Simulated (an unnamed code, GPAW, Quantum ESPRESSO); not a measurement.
## Angle-resolved view of the (100) face of bcc K (4-atom slab)

Aim: the bands that angle-resolved photoemission would see on the (100) face of bcc K (4-atom slab), and the vacuum level.

Main program and level: unnamed code, Quantum ESPRESSO 7.5 and GPAW 26.7.0; DFT, LDA, plane-wave PAW, default files, scalar-relativistic, in the first sound run; inputs show where later runs differ.

The database entry behind the starting cell lists a temperature near 5 K, so it need not match the best structure at ambient conditions.

### Step 1. The starting structure

It takes space group Im-3m (No. 229, cubic). Conventional cell: a = 5.225 Å, b = 5.225 Å, c = 5.225 Å, α = 90.00°, β = 90.00°, γ = 90.00°. K has 8 K at 4.52 Å nearest.

As a file:

```cif
data_structure
_symmetry_space_group_name_H-M 'Im-3m'
_symmetry_Int_Tables_number 229
_cell_length_a 5.2250
_cell_length_b 5.2250
_cell_length_c 5.2250
_cell_angle_alpha 90.000
_cell_angle_beta 90.000
_cell_angle_gamma 90.000
_cell_volume 142.65
loop_
_atom_site_label
_atom_site_type_symbol
_atom_site_symmetry_multiplicity
_atom_site_Wyckoff_symbol
_atom_site_fract_x
_atom_site_fract_y
_atom_site_fract_z
_atom_site_occupancy
K1 K 2 a 0.00000 0.00000 0.00000 1
```

### Step 2. The crystal that the slab is cut from

The crystal itself, as given and without relaxation, is the reference for what the surface changes.

input.yaml reads:

```yaml
crystal:
  lattice:
    - [-2.6125, 2.6125, 2.6125]
    - [2.6125, -2.6125, 2.6125]
    - [2.6125, 2.6125, -2.6125]
  atoms:
    - { symbol: K, position: [0.0, 0.0, 0.0] }
kpoints:
  mp_grid: { grid: [12, 12, 12] }
scf:
  occupations: { method: fermi_dirac, width: 0.05 }
  n_extra_bands: 12
hamiltonian:
  xc: lda
  pseudopotentials: { kind: paw }
output:
  forces: true
  stress: true
  efg: { contact_densities: true }
  dos:
    projected: true
    de: 0.05
    e_range: [-30, 12]
    nscf_kmesh: { grid: [16, 16, 16] }
```

Run with:

```console
dft run input.yaml --threads 4 --pin off --max-ram 12288MiB --backend cpu --events-out ev --progress --plain --runs-dir out
```

Numbers of over 12 decimals in the logs are rounded to 6 here.

The program printed:

```text
scf.n_extra_bands = 12 over 5 filled bands (N_el = 9.0): the run solves 17 bands
Engine: dft, x86_64-unknown-linux-gnu
Pseudopotentials: kind: paw
Pseudopotential: K, paw, valence charge 9, recommended cutoff 420 eV (normal), K.paw
Functional definition: SPW92
  exchange = slater_x
  correlation = pw_c
Crystal: 1 atoms, lattice volume = 71.323 Å³
Basis set: ecut = 420 eV, 1433 PW (Γ)
Bands: 17, of which v1, the nominal top of the filled ones, is band 5 counted from 1 (4 counted from 0)
Symmetry: 48 space group operations
Space group: Im-3m (ITA 229), of the structure as read, at distance tolerance 4.1e-5 Å
k-points: 72 of 1728
Non-local potential: K, projectors of the file, l = 0: 3, l = 1: 2, l = 2: 2
PAW form: soft (Blöchl's): semilocal exchange-correlation on the pseudo side does not see the compensation charge
PAW frozen core: K, regenerated for the run's functional, and the local potential with it (the file was generated under x = pbe(κ = 0.804, μ = 0.219515), c = pbe(β = 0.066725))
PAW one-centre angular grid: K, 110 points (default); XC on 64 Gauss nodes
Initial density: superposition of atomic densities (neutral atoms: chi_scale 0, normalization atom), corrected by the library's trained network
Initial wavefunctions: pseudopotential atomic-orbital guess
Functional: x = slater, c = lda
SCF iter   1: F=—  HF=-1496.244109 eV  |F-HF|=—  |Δ(HF+E_count)|=         —  Δρ=3.29e-3  dr2=2.82e-3  ethr=1.77e-3  ⟨swp⟩=5.7  Hψ=7292  notcnv=0  defer=90
preconditioner: auto → Kerker (q_TF=auto, 1.932 Å⁻¹)  [metal: Δε(μ)=0.065 eV  Ē_g=7.683 eV  σ=0.050 eV  W_gap=0.31  n_scr=12 (ndim 8)  ℏωp=4.4 eV  f_vac=0.000  D(μ)=0.93/eV (n_scr^D=0)]
SCF iter   2: F=—  HF=-1496.243684 eV  |F-HF|=—  |Δ(HF+E_count)|=   4.25e-4  Δρ=1.75e-3  dr2=7.52e-4  ethr=3.14e-5  ⟨swp⟩=1.3  Hψ=1845  notcnv=0  defer=202
SCF iter   3: F=—  HF=-1496.243624 eV  |F-HF|=—  |Δ(HF+E_count)|=   5.97e-5  Δρ=2.16e-4  dr2=4.15e-5  ethr=8.36e-6  ⟨swp⟩=1.1  Hψ=905  notcnv=0  defer=202
SCF iter   4: F=—  HF=-1496.243633 eV  |F-HF|=—  |Δ(HF+E_count)|=   8.74e-6  Δρ=9.64e-5  dr2=6.66e-6  ethr=4.62e-7  ⟨swp⟩=2.4  Hψ=1224  notcnv=0  defer=202
SCF iter   5: F=—  HF=-1496.243641 eV  |F-HF|=—  |Δ(HF+E_count)|=   7.94e-6  Δρ=3.82e-5  dr2=1.06e-6  ethr=7.40e-8  ⟨swp⟩=2.0  Hψ=1230  notcnv=0  defer=202
SCF iter   6: F=-1496.243640 eV  HF=-1496.243641 eV  |F-HF|=6.66e-8  |Δ(HF+E_count)|=   4.07e-7  Δρ=8.48e-6  dr2=8.98e-8  ethr=1.11e-9  ⟨swp⟩=6.7  Hψ=6095  notcnv=0
SCF 1 converged in 6 iterations: F = -1496.243640 eV  dr2 = 8.98e-8
  greatest PAW one-centre occupation: 0.986 electrons in one spin orbital (limit 2), on the K atom at site 0 (counted from 0), in its partial waves of l = 0
NSCF: frozen V_eff on 145 k-points
SCF converged after 6 iterations
Free energy (F): -1496.243640 eV
Harris-Foulkes:  -1496.243641 eV  (|F-HF|=6.66e-8)
Internal energy: -1496.236338 eV  (E = F + TS)
E sigma→0 (E₀):  -1496.239989 eV
Entropy (-TS):   -0.007302 eV (-7.302 meV/atom)
Fermi energy:    1.678051 eV
--- Per-component energies (eV) ---
  E_band       = -142.461210
  E_kinetic    = 251.673609
  E_local      = -749.429768  (includes V_loc(G=0)·N_el)
  E_nonlocal   = 15.714957
  E_hartree    = 265.728852
  E_xc         = -131.277357
  E_vxc        = -161.309708  (∫ρ·V_xc dr)
  E_paw        = -742.712991  (= ΣΔE_a)
  E_vpaw       = -30.558961  (= ΣTr[D̂ρ^β])
  E_aug_tail   = -0.000003  (compensation charges beyond the density's cutoff)
  E_ewald      = -406.191138
  E_core_change = 0.257500  (= ΣΔE_core)
  E_smearing   = -0.007302  (= −TS)
  E_closure    = 0.000000  (closes the sum)
  Σ components = -1496.243640   (vs F -1496.243640, Δ=0.00e0)
--- Forces (eV/Å), atoms counted from 1 ---
  atom   1  K     -0.00000000     0.00000000     0.00000000
  max |Σ_I F_I| component: 4.93e-32 eV/Å
--- Stress (GPa, compression-positive) ---
       -0.385347      -0.000000       0.000000
       -0.000000      -0.385347       0.000000
       -0.000000      -0.000000      -0.385347
  P = ⅓ Tr σ = -0.3853 GPa (-3.853 kbar)
--- PAW observables at the nuclei: V_zz in 10²¹ V/m², potentials from the cell's mean, atoms counted from 1 ---
  atom   1  K  V_zz =    -0.000000   η = 0.0000   by run symmetry: forbidden
            electrostatic potential = -2058.428875 V   contact ρ = 34521.133296 e/Å³
--- Band table (eV; the first three rows and the last of 72) ---
  k-point 0: bands = [... 1 lower, -13.8011, -13.8011, -13.8011, -0.5203, 5.8741, 5.8741, 5.8741, 6.8161, ... 8 higher]
  k-point 1: bands = [... 1 lower, -13.8064, -13.8028, -13.8011, -0.4312, 5.7587, 5.7679, 5.9451, 6.6692, ... 8 higher]
  k-point 2: bands = [... 1 lower, -13.8209, -13.8077, -13.8010, -0.1683, 5.3004, 5.5158, 6.1559, 6.5708, ... 8 higher]
  k-point 71: bands = [... 1 lower, -13.8576, -13.8576, -13.8576, 3.3534, 3.3534, 5.2214, 5.2214, 5.2214, ... 8 higher]
```

It took 2 s on 4 threads of Intel Xeon Platinum 8488C (Sapphire Rapids), shared host; peak memory 0.49 GiB; 6.2 s of CPU time.

In the SCF lines HF is the Harris–Foulkes energy and dr2 the Hartree energy of the density residual, in eV; the loop may stop once dr2 is under the threshold and the program's other checks hold. Hψ counts applications of the Hamiltonian.

This step gave:

* free energy: -1496.2436 eV
* energy at zero smearing: -1496.2400 eV
* smearing term TS: 0.007302 eV
* Fermi energy: 1.678 eV
* symmetry operations: 48
* pressure: -0.3853 GPa
* zero of energy: Fermi level
* share of occupied states in no projected shell: 0.0038 of the occupied states in the window
* DOS at the Fermi level: 0.7673 states/eV/cell

Simulated valence spectra by photon energy, shown to 13 eV, since a deeper line would dwarf them at some energies; the 100 % can be that line's tail at the edge; this run's widths, added to any smearing of the DOS itself: Gaussian 0.35 eV, Lorentzian 0.2 eV plus 0.05 an eV of depth. Table of intensity by binding energy, zero at the Fermi level; values in % of the maximum within 13 eV:

| binding energy (eV) | 21.2 eV | 60 eV | 1486.7 eV | 9251.7 eV |
| --- | --- | --- | --- | --- |
| -1 | 2.62 | 4.95 | 3.98 | 3.18 |
| 0 | 60.4 | 59.6 | 37.1 | 60.4 |
| 1 | 81.3 | 79.6 | 49.5 | 81.9 |
| 2 | 28.9 | 30.9 | 20.2 | 29.8 |
| 3 | 2.22 | 6.41 | 5.59 | 3.22 |
| 4 | 0.825 | 5.89 | 5.58 | 2.01 |
| 5 | 0.444 | 6.55 | 6.38 | 1.87 |
| 6 | 0.279 | 7.74 | 7.64 | 2.02 |
| 7 | 0.192 | 9.52 | 9.45 | 2.36 |
| 8 | 0.141 | 12.1 | 12.1 | 2.92 |
| 9 | 0.108 | 16.0 | 16.0 | 3.80 |
| 10 | 0.0849 | 22.2 | 22.2 | 5.23 |
| 11 | 0.0687 | 33.0 | 33.0 | 7.72 |
| 12 | - | 54.1 | 54.1 | 12.6 |

Maxima picked by a test of local sharpness, so broad peaks and shoulders can be missing; peaks within 0.45 eV of a curve's cut are left out. Valence peaks, by row:

| photon energy (eV) | binding energy (eV) | height (% of the maximum within 13 eV) | main shell | its share (%) |
| --- | --- | --- | --- | --- |
| 21.2 | 0.4 | 100 | K 4s | 98.87 |
| 60 | 15.5 | 2630 | K 3p | 99.95 |
| 60 | 0.4 | 96.93 | K 4s | 95.71 |
| 1487 | 15.5 | 2631 | K 3p | 99.97 |
| 1487 | 0.4 | 59.8 | K 4s | 94.26 |
| 9252 | 15.55 | 610.9 | K 3p | 99.76 |
| 9252 | 0.4 | 100 | K 4s | 99.2 |

The spectra weight each projected shell by its atomic cross section (Dirac–Hartree–Slater) and angular factor, for linear light with the analyser at 0° from the polarisation. Broadening, on top of any smearing of the DOS itself: a Gaussian of 0.35 eV and a Lorentzian of 0.2 eV plus 0.05 times the binding energy (full widths), Fermi edge at 300 K. Curves are cut 10 eV under the photon energy, above any shell that the free atom's threshold puts out of reach, or at the lower edge of the window: 11.2 eV at 21.2 eV, 17.1 eV at 60 eV, 17.1 eV at 1486.7 eV and 17.1 eV at 9251.7 eV. Dipole terms alone, which is rough above 3 keV; no background, satellites or final-state effects.

How the area divides among the shells (%):

| shell | 21.2 eV | 60 eV | 1486.7 eV | 9251.7 eV |
| --- | --- | --- | --- | --- |
| K 4s | 99.2 | 3.8 | 2.3 | 15.3 |
| K 3p | 0.0 | 96.2 | 97.7 | 84.7 |

Cross sections used, in Mb an electron:

| shell | 21.2 eV | 60 eV | 1486.7 eV | 9251.7 eV |
| --- | --- | --- | --- | --- |
| K 4s | 0.052 | 0.018 | 9.0e-5 | 1.1e-6 |
| K 3p | - | 0.18 | 8.2e-4 | 2.1e-6 |

At the Fermi level the DOS is 0.77 states/eV a cell, and on the broadened curves K 4s holds 90 % of the total there.

### Step 3. Relaxing the atoms

System of this step: K. The cell holds 4 atoms: 4 K. Its edges and angles: a = 5.225 Å, b = 5.225 Å, c = 20.837 Å, α = 90.0°, β = 90.0°, γ = 90.0°. It derives from K. How the cell was made: stoichiometric; both faces alike. Regions: L1, 1 atom (1 K); L2, 1 atom (1 K); L3, 1 atom (1 K); rest, 1 atom (1 K). Vacuum lies along c.

Levels and vacuum steps follow bond lengths, so the atoms are relaxed first. 2 atoms are held to stand for the bulk.

input.yaml reads:

```yaml
crystal:
  lattice:
    - [5.225, 0.0, 0.0]
    - [0.0, 5.225, 0.0]
    - [0.0, 0.0, 20.8375]
  atoms:
    - { symbol: K, position: [1.0, 1.0, 0.688062388] }
    - { symbol: K, position: [0.5, 0.5, 0.562687463] }
    - { symbol: K, position: [1.0, 1.0, 0.437312537] }
    - { symbol: K, position: [0.5, 0.5, 0.311937612] }
kpoints:
  mp_grid: { grid: [6, 6, 1] }
scf:
  occupations: { method: fermi_dirac, width: 0.05 }
  n_extra_bands: 8
hamiltonian:
  xc: lda
  pseudopotentials: { kind: paw }
output:
  forces: true
  write_potential: true
  volumetric_format: []
relax:
  f_tol: 0.03
  max_steps: 45
  constraints: [{ sites: [1, 2] }]
```

The program printed:

```text
[...]
Crystal: 4 atoms, lattice volume = 568.877 Å³
Basis set: ecut = 420 eV, 11149 PW (Γ)
Bands: 26, of which v1, the nominal top of the filled ones, is band 18 counted from 1 (17 counted from 0)
Symmetry: 16 space group operations
[...]
k-points: 10 of 36
[...]
SCF iter   1: F=—  HF=-5984.486856 eV  |F-HF|=—  |Δ(HF+E_count)|=         —  Δρ=2.25e-3  dr2=1.30e-2  ethr=1.77e-3  ⟨swp⟩=9.6  Hψ=1536  notcnv=0
[...]
SCF iter   6: F=-5984.485609 eV  HF=-5984.485609 eV  |F-HF|=7.99e-8  |Δ(HF+E_count)|=   3.29e-6  Δρ=5.09e-6  dr2=4.08e-7  ethr=3.85e-8  ⟨swp⟩=9.2  Hψ=1887  notcnv=0
SCF 1 converged in 6 iterations: F = -5984.485609 eV  dr2 = 4.08e-7
[...]
relax step   1: F+E_penalty+E_count = -5984.48560916 eV  Δ(F+E_penalty+E_count) = +0.000e0 eV  max|allowed force component| = 3.994e-2 eV/Å  Δτ_max = 0.0000 Å  (6 SCF iters, dr2 threshold 2.25e-5 eV, accepted)
[...]
iter 1 solved again at ethr=3.01e-7 eV; its pass at ethr=3.10e-3 eV (dr2=1.08e-4 eV) is discarded
[...]
SCF iter   5: F=-5984.486838 eV  HF=-5984.486838 eV  |F-HF|=2.25e-9  |Δ(HF+E_count)|=   9.45e-9  Δρ=1.07e-6  dr2=1.25e-8  ethr=2.78e-10  ⟨swp⟩=7.9  Hψ=1387  notcnv=0
SCF 2 converged in 5 iterations: F = -5984.486838 eV  dr2 = 1.25e-8
relax step   2: F+E_penalty+E_count = -5984.48683832 eV  Δ(F+E_penalty+E_count) = -1.229e-3 eV  max|allowed force component| = 3.697e-2 eV/Å  Δτ_max = 0.0160 Å  (5 SCF iters, accepted)
SCF iter   1: F=—  HF=-5984.495859 eV  |F-HF|=—  |Δ(HF+E_count)|=         —  Δρ=1.28e-3  dr2=1.94e-2  ethr=4.15e-4  ⟨swp⟩=6.2  Hψ=1113  notcnv=0  defer=4
[...]
SCF iter   7: F=-5984.494118 eV  HF=-5984.494118 eV  |F-HF|=1.74e-9  |Δ(HF+E_count)|=   7.50e-8  Δρ=9.63e-7  dr2=2.32e-8  ethr=2.78e-10  ⟨swp⟩=8.5  Hψ=1428  notcnv=0
SCF 3 converged in 7 iterations: F = -5984.494118 eV  dr2 = 2.32e-8
relax step   3: F+E_penalty+E_count = -5984.49411797 eV  Δ(F+E_penalty+E_count) = -7.280e-3 eV  max|allowed force component| = 5.569e-4 eV/Å  Δτ_max = 0.1983 Å  (7 SCF iters, accepted)
NSCF: frozen V_eff on 10 k-points
the band table was solved once a step of the walk had ended and its energy, with any forces and stress, was formed, with the checks that follow a solve (1696 applications of the Hamiltonian). They found nothing against the state; the energy, forces and stress were not computed again (output.eigenvalues in the input reference)
SCF converged after 7 iterations
Free energy (F): -5984.494118 eV
[...]
Internal energy: -5984.454410 eV  (E = F + TS)
E sigma→0 (E₀):  -5984.474264 eV
Entropy (-TS):   -0.039708 eV (-9.927 meV/atom)
Fermi energy:    -0.265514 eV
[...]
--- Forces (eV/Å), atoms counted from 1 ---
  atom   1  K      0.00000000     0.00000000     0.00055686
  atom   2  K      0.00000000     0.00000000    -0.06643838
  atom   3  K      0.00000000     0.00000000     0.06643838
  atom   4  K      0.00000000     0.00000000    -0.00055686
  max |Σ_I F_I| component: 2.71e-18 eV/Å
--- Band table (eV; the first three rows and the last of 10) ---
  k-point 0: bands = [... 14 lower, -15.7706, -15.7706, -2.3171, -1.6059, -0.5476, 0.4283, 1.1962, 1.4489, ... 4 higher]
  k-point 1: bands = [... 14 lower, -15.7729, -15.7725, -2.1415, -1.4392, -0.3985, 0.5613, 1.0985, 1.3310, ... 4 higher]
  k-point 2: bands = [... 14 lower, -15.7761, -15.7760, -1.6311, -0.9567, 0.0218, 0.1550, 0.7609, 0.9444, ... 4 higher]
  k-point 9: bands = [... 14 lower, -15.7752, -15.7752, 0.3107, 0.3107, 0.5341, 0.5341, 0.9729, 0.9729, ... 4 higher]
--- Relaxed structure (3 steps of the walk, 3 accepted, 0 SCFs on fresh bases) ---
  F+E_penalty+E_count = -5984.49411797 eV   max|allowed force component| = 5.569e-4 eV/Å
  atoms:
    - { symbol: K, position: [1.0, 1.0, 0.677778] }
    - { symbol: K, position: [0.5, 0.5, 0.562687463] }
    - { symbol: K, position: [1.0, 1.0, 0.437313] }
    - { symbol: K, position: [0.5, 0.5, 0.322222] }
```

The job ended after 4.8 s (4 threads; peak memory 0.85 GiB).

Step by step:

| step | energy less that of the first step (eV) | largest force component (eV/Å) |
| --- | --- | --- |
| 1 | 0.0000 | 0.0399 |
| 2 | -0.0012 | 0.0370 |
| 3 | -0.0085 | 0.0006 |

The run keeps the 16 symmetry operations that it works with, so distortions that break them were not tested.

The atoms that moved most (Å):

| atom | dx | dy | dz | length |
| --- | --- | --- | --- | --- |
| K4 | 0.000 | 0.000 | 0.214 | 0.214 |
| K1 | 0.000 | 0.000 | -0.214 | 0.214 |

Numbers from this step:

```yaml
free_energy: -5984.4941 eV
energy_at_zero_smearing: -5984.4743 eV
smearing_term_ts: 0.03971 eV
fermi_energy: -0.2655 eV
symmetry_operations: 16
work_function_upper_face: 2.416 eV
work_function_lower_face: 2.416 eV
```

The relaxation ends 2.1 meV an atom lower, with a largest force component of 5.6e-4 eV/Å on the free atoms.

### Step 4. Bands by layer

This is the main run. States are solved along the surface zone's path and weighed by where they lie along the normal, since photoemission sees the top layers.

input.yaml reads:

```yaml
crystal:
  lattice:
    - [5.225, 0.0, 0.0]
    - [0.0, 5.225, 0.0]
    - [0.0, 0.0, 20.8375]
  atoms:
    - { symbol: K, position: [1.0, 1.0, 0.6777782096] }
    - { symbol: K, position: [0.5, 0.5, 0.562687463] }
    - { symbol: K, position: [1.0, 1.0, 0.437312537] }
    - { symbol: K, position: [0.5, 0.5, 0.3222217904] }
kpoints:
  mp_grid: { grid: [8, 8, 1] }
scf:
  occupations: { method: fermi_dirac, width: 0.05 }
  n_extra_bands: 17
hamiltonian:
  xc: lda
  pseudopotentials: { kind: paw }
output:
  forces: true
  write_potential: true
  volumetric_format: []
  efg: { contact_densities: true }
  dos:
    projected: true
    de: 0.05
    e_range: [-30, 12]
    method: { smearing: { sigma: 0.15, scheme: gaussian } }
  eigenstates:
    kpoints:
      - [0.5, 0.5, 0.0]
      - [0.475, 0.475, 0.0]
      - [0.45, 0.45, 0.0]
      - [0.425, 0.425, 0.0]
      - [0.4, 0.4, 0.0]
      - [0.375, 0.375, 0.0]
      # [... 40 more points ...]
      - [0.5, 0.42857143, 0.0]
      - [0.5, 0.46428571, 0.0]
    e_range: [-8.0, 4.0]
    unfold:
      supercell_matrix: [[1, 0, 0], [0, 1, 0], [0, 0, 1]]
      layers:
        axis: 3
        edges: [0.13026, 0.379767, 0.442454, 0.557546, 0.620233, 0.86974]
```

The program printed:

```text
[...]
Crystal: 4 atoms, lattice volume = 568.877 Å³
Basis set: ecut = 420 eV, 11149 PW (Γ)
Bands: 35, of which v1, the nominal top of the filled ones, is band 18 counted from 1 (17 counted from 0)
Symmetry: 16 space group operations
[...]
k-points: 15 of 64
[...]
SCF iter   1: F=—  HF=-5984.503887 eV  |F-HF|=—  |Δ(HF+E_count)|=         —  Δρ=2.27e-3  dr2=1.75e-2  ethr=1.77e-3  ⟨swp⟩=7.7  Hψ=2980  notcnv=0  defer=37
[...]
SCF iter   7: F=-5984.501739 eV  HF=-5984.501739 eV  |F-HF|=4.49e-9  |Δ(HF+E_count)|=   3.06e-8  Δρ=1.39e-6  dr2=1.52e-8  ethr=2.78e-10  ⟨swp⟩=20.6  Hψ=4231  notcnv=0
SCF 1 converged in 7 iterations: F = -5984.501739 eV  dr2 = 1.52e-8
[...]
SCF converged after 7 iterations
Free energy (F): -5984.501739 eV
[...]
Internal energy: -5984.475930 eV  (E = F + TS)
E sigma→0 (E₀):  -5984.488835 eV
Entropy (-TS):   -0.025808 eV (-6.452 meV/atom)
Fermi energy:    -0.240793 eV
[...]
--- Forces (eV/Å), atoms counted from 1 ---
  atom   1  K      0.00000000     0.00000000     0.00509943
  atom   2  K      0.00000000     0.00000000    -0.05572120
  atom   3  K      0.00000000     0.00000000     0.05572120
  atom   4  K      0.00000000     0.00000000    -0.00509943
  max |Σ_I F_I| component: 2.60e-18 eV/Å
[...]
atom   1  K  V_zz =    +0.356928   η = 0.0000   by run symmetry: allowed
            electrostatic potential = -2056.029638 V   contact ρ = 34521.402443 e/Å³
  atom   2  K  V_zz =    +0.011286   η = 0.0000   by run symmetry: allowed
            electrostatic potential = -2056.370021 V   contact ρ = 34521.189522 e/Å³
  atom   3  K  V_zz =    +0.011286   η = 0.0000   by run symmetry: allowed
            electrostatic potential = -2056.370021 V   contact ρ = 34521.189522 e/Å³
  atom   4  K  V_zz =    +0.356928   η = 0.0000   by run symmetry: allowed
            electrostatic potential = -2056.029638 V   contact ρ = 34521.402443 e/Å³
--- Band table (eV; the first three rows and the last of 15) ---
  k-point 0: bands = [... 14 lower, -15.7894, -15.7894, -2.3267, -1.6031, -0.5473, 0.4283, 1.2021, 1.4399, ... 13 higher]
  k-point 1: bands = [... 14 lower, -15.7908, -15.7906, -2.2276, -1.5089, -0.4630, 0.5035, 1.2521, 1.2782, ... 13 higher]
  k-point 2: bands = [... 14 lower, -15.7937, -15.7935, -1.9355, -1.2321, -0.2170, 0.6452, 0.7301, 1.2195, ... 13 higher]
  k-point 14: bands = [... 14 lower, -15.7939, -15.7939, 0.3002, 0.3002, 0.5230, 0.5230, 0.9731, 0.9731, ... 13 higher]
```

It took 13 s on 4 threads; peak memory 1.1 GiB; 47 s of CPU time.

This step gave:

```
free energy                                    : -5984.5017 eV
energy at zero smearing                        : -5984.4888 eV
smearing term TS                               : 0.02581 eV
Fermi energy                                   : -0.2408 eV
share of occupied states in no projected shell : 0.005 of the occupied states in the window
DOS at the Fermi level                         : 3.400 states/eV/cell
work function, upper face                      : 2.394 eV
work function, lower face                      : 2.394 eV
```

(Continued in part 2 of 7.)

[Logs are printed without paths, hosts, clocks, repeated set-up lines and the standing remarks that a program may print on its own settings, such as how far it seeks lower states.]

[Hosts, paths, dates, database ids (printed as entryN), source tags and the programs' standing remarks are cut or masked in the printed files.]

[Maps of the electrostatic potential energy from the unnamed code leave out the sawtooth potential of an applied field or a dipole correction, so their vacuum need not be flat; work functions include it.]
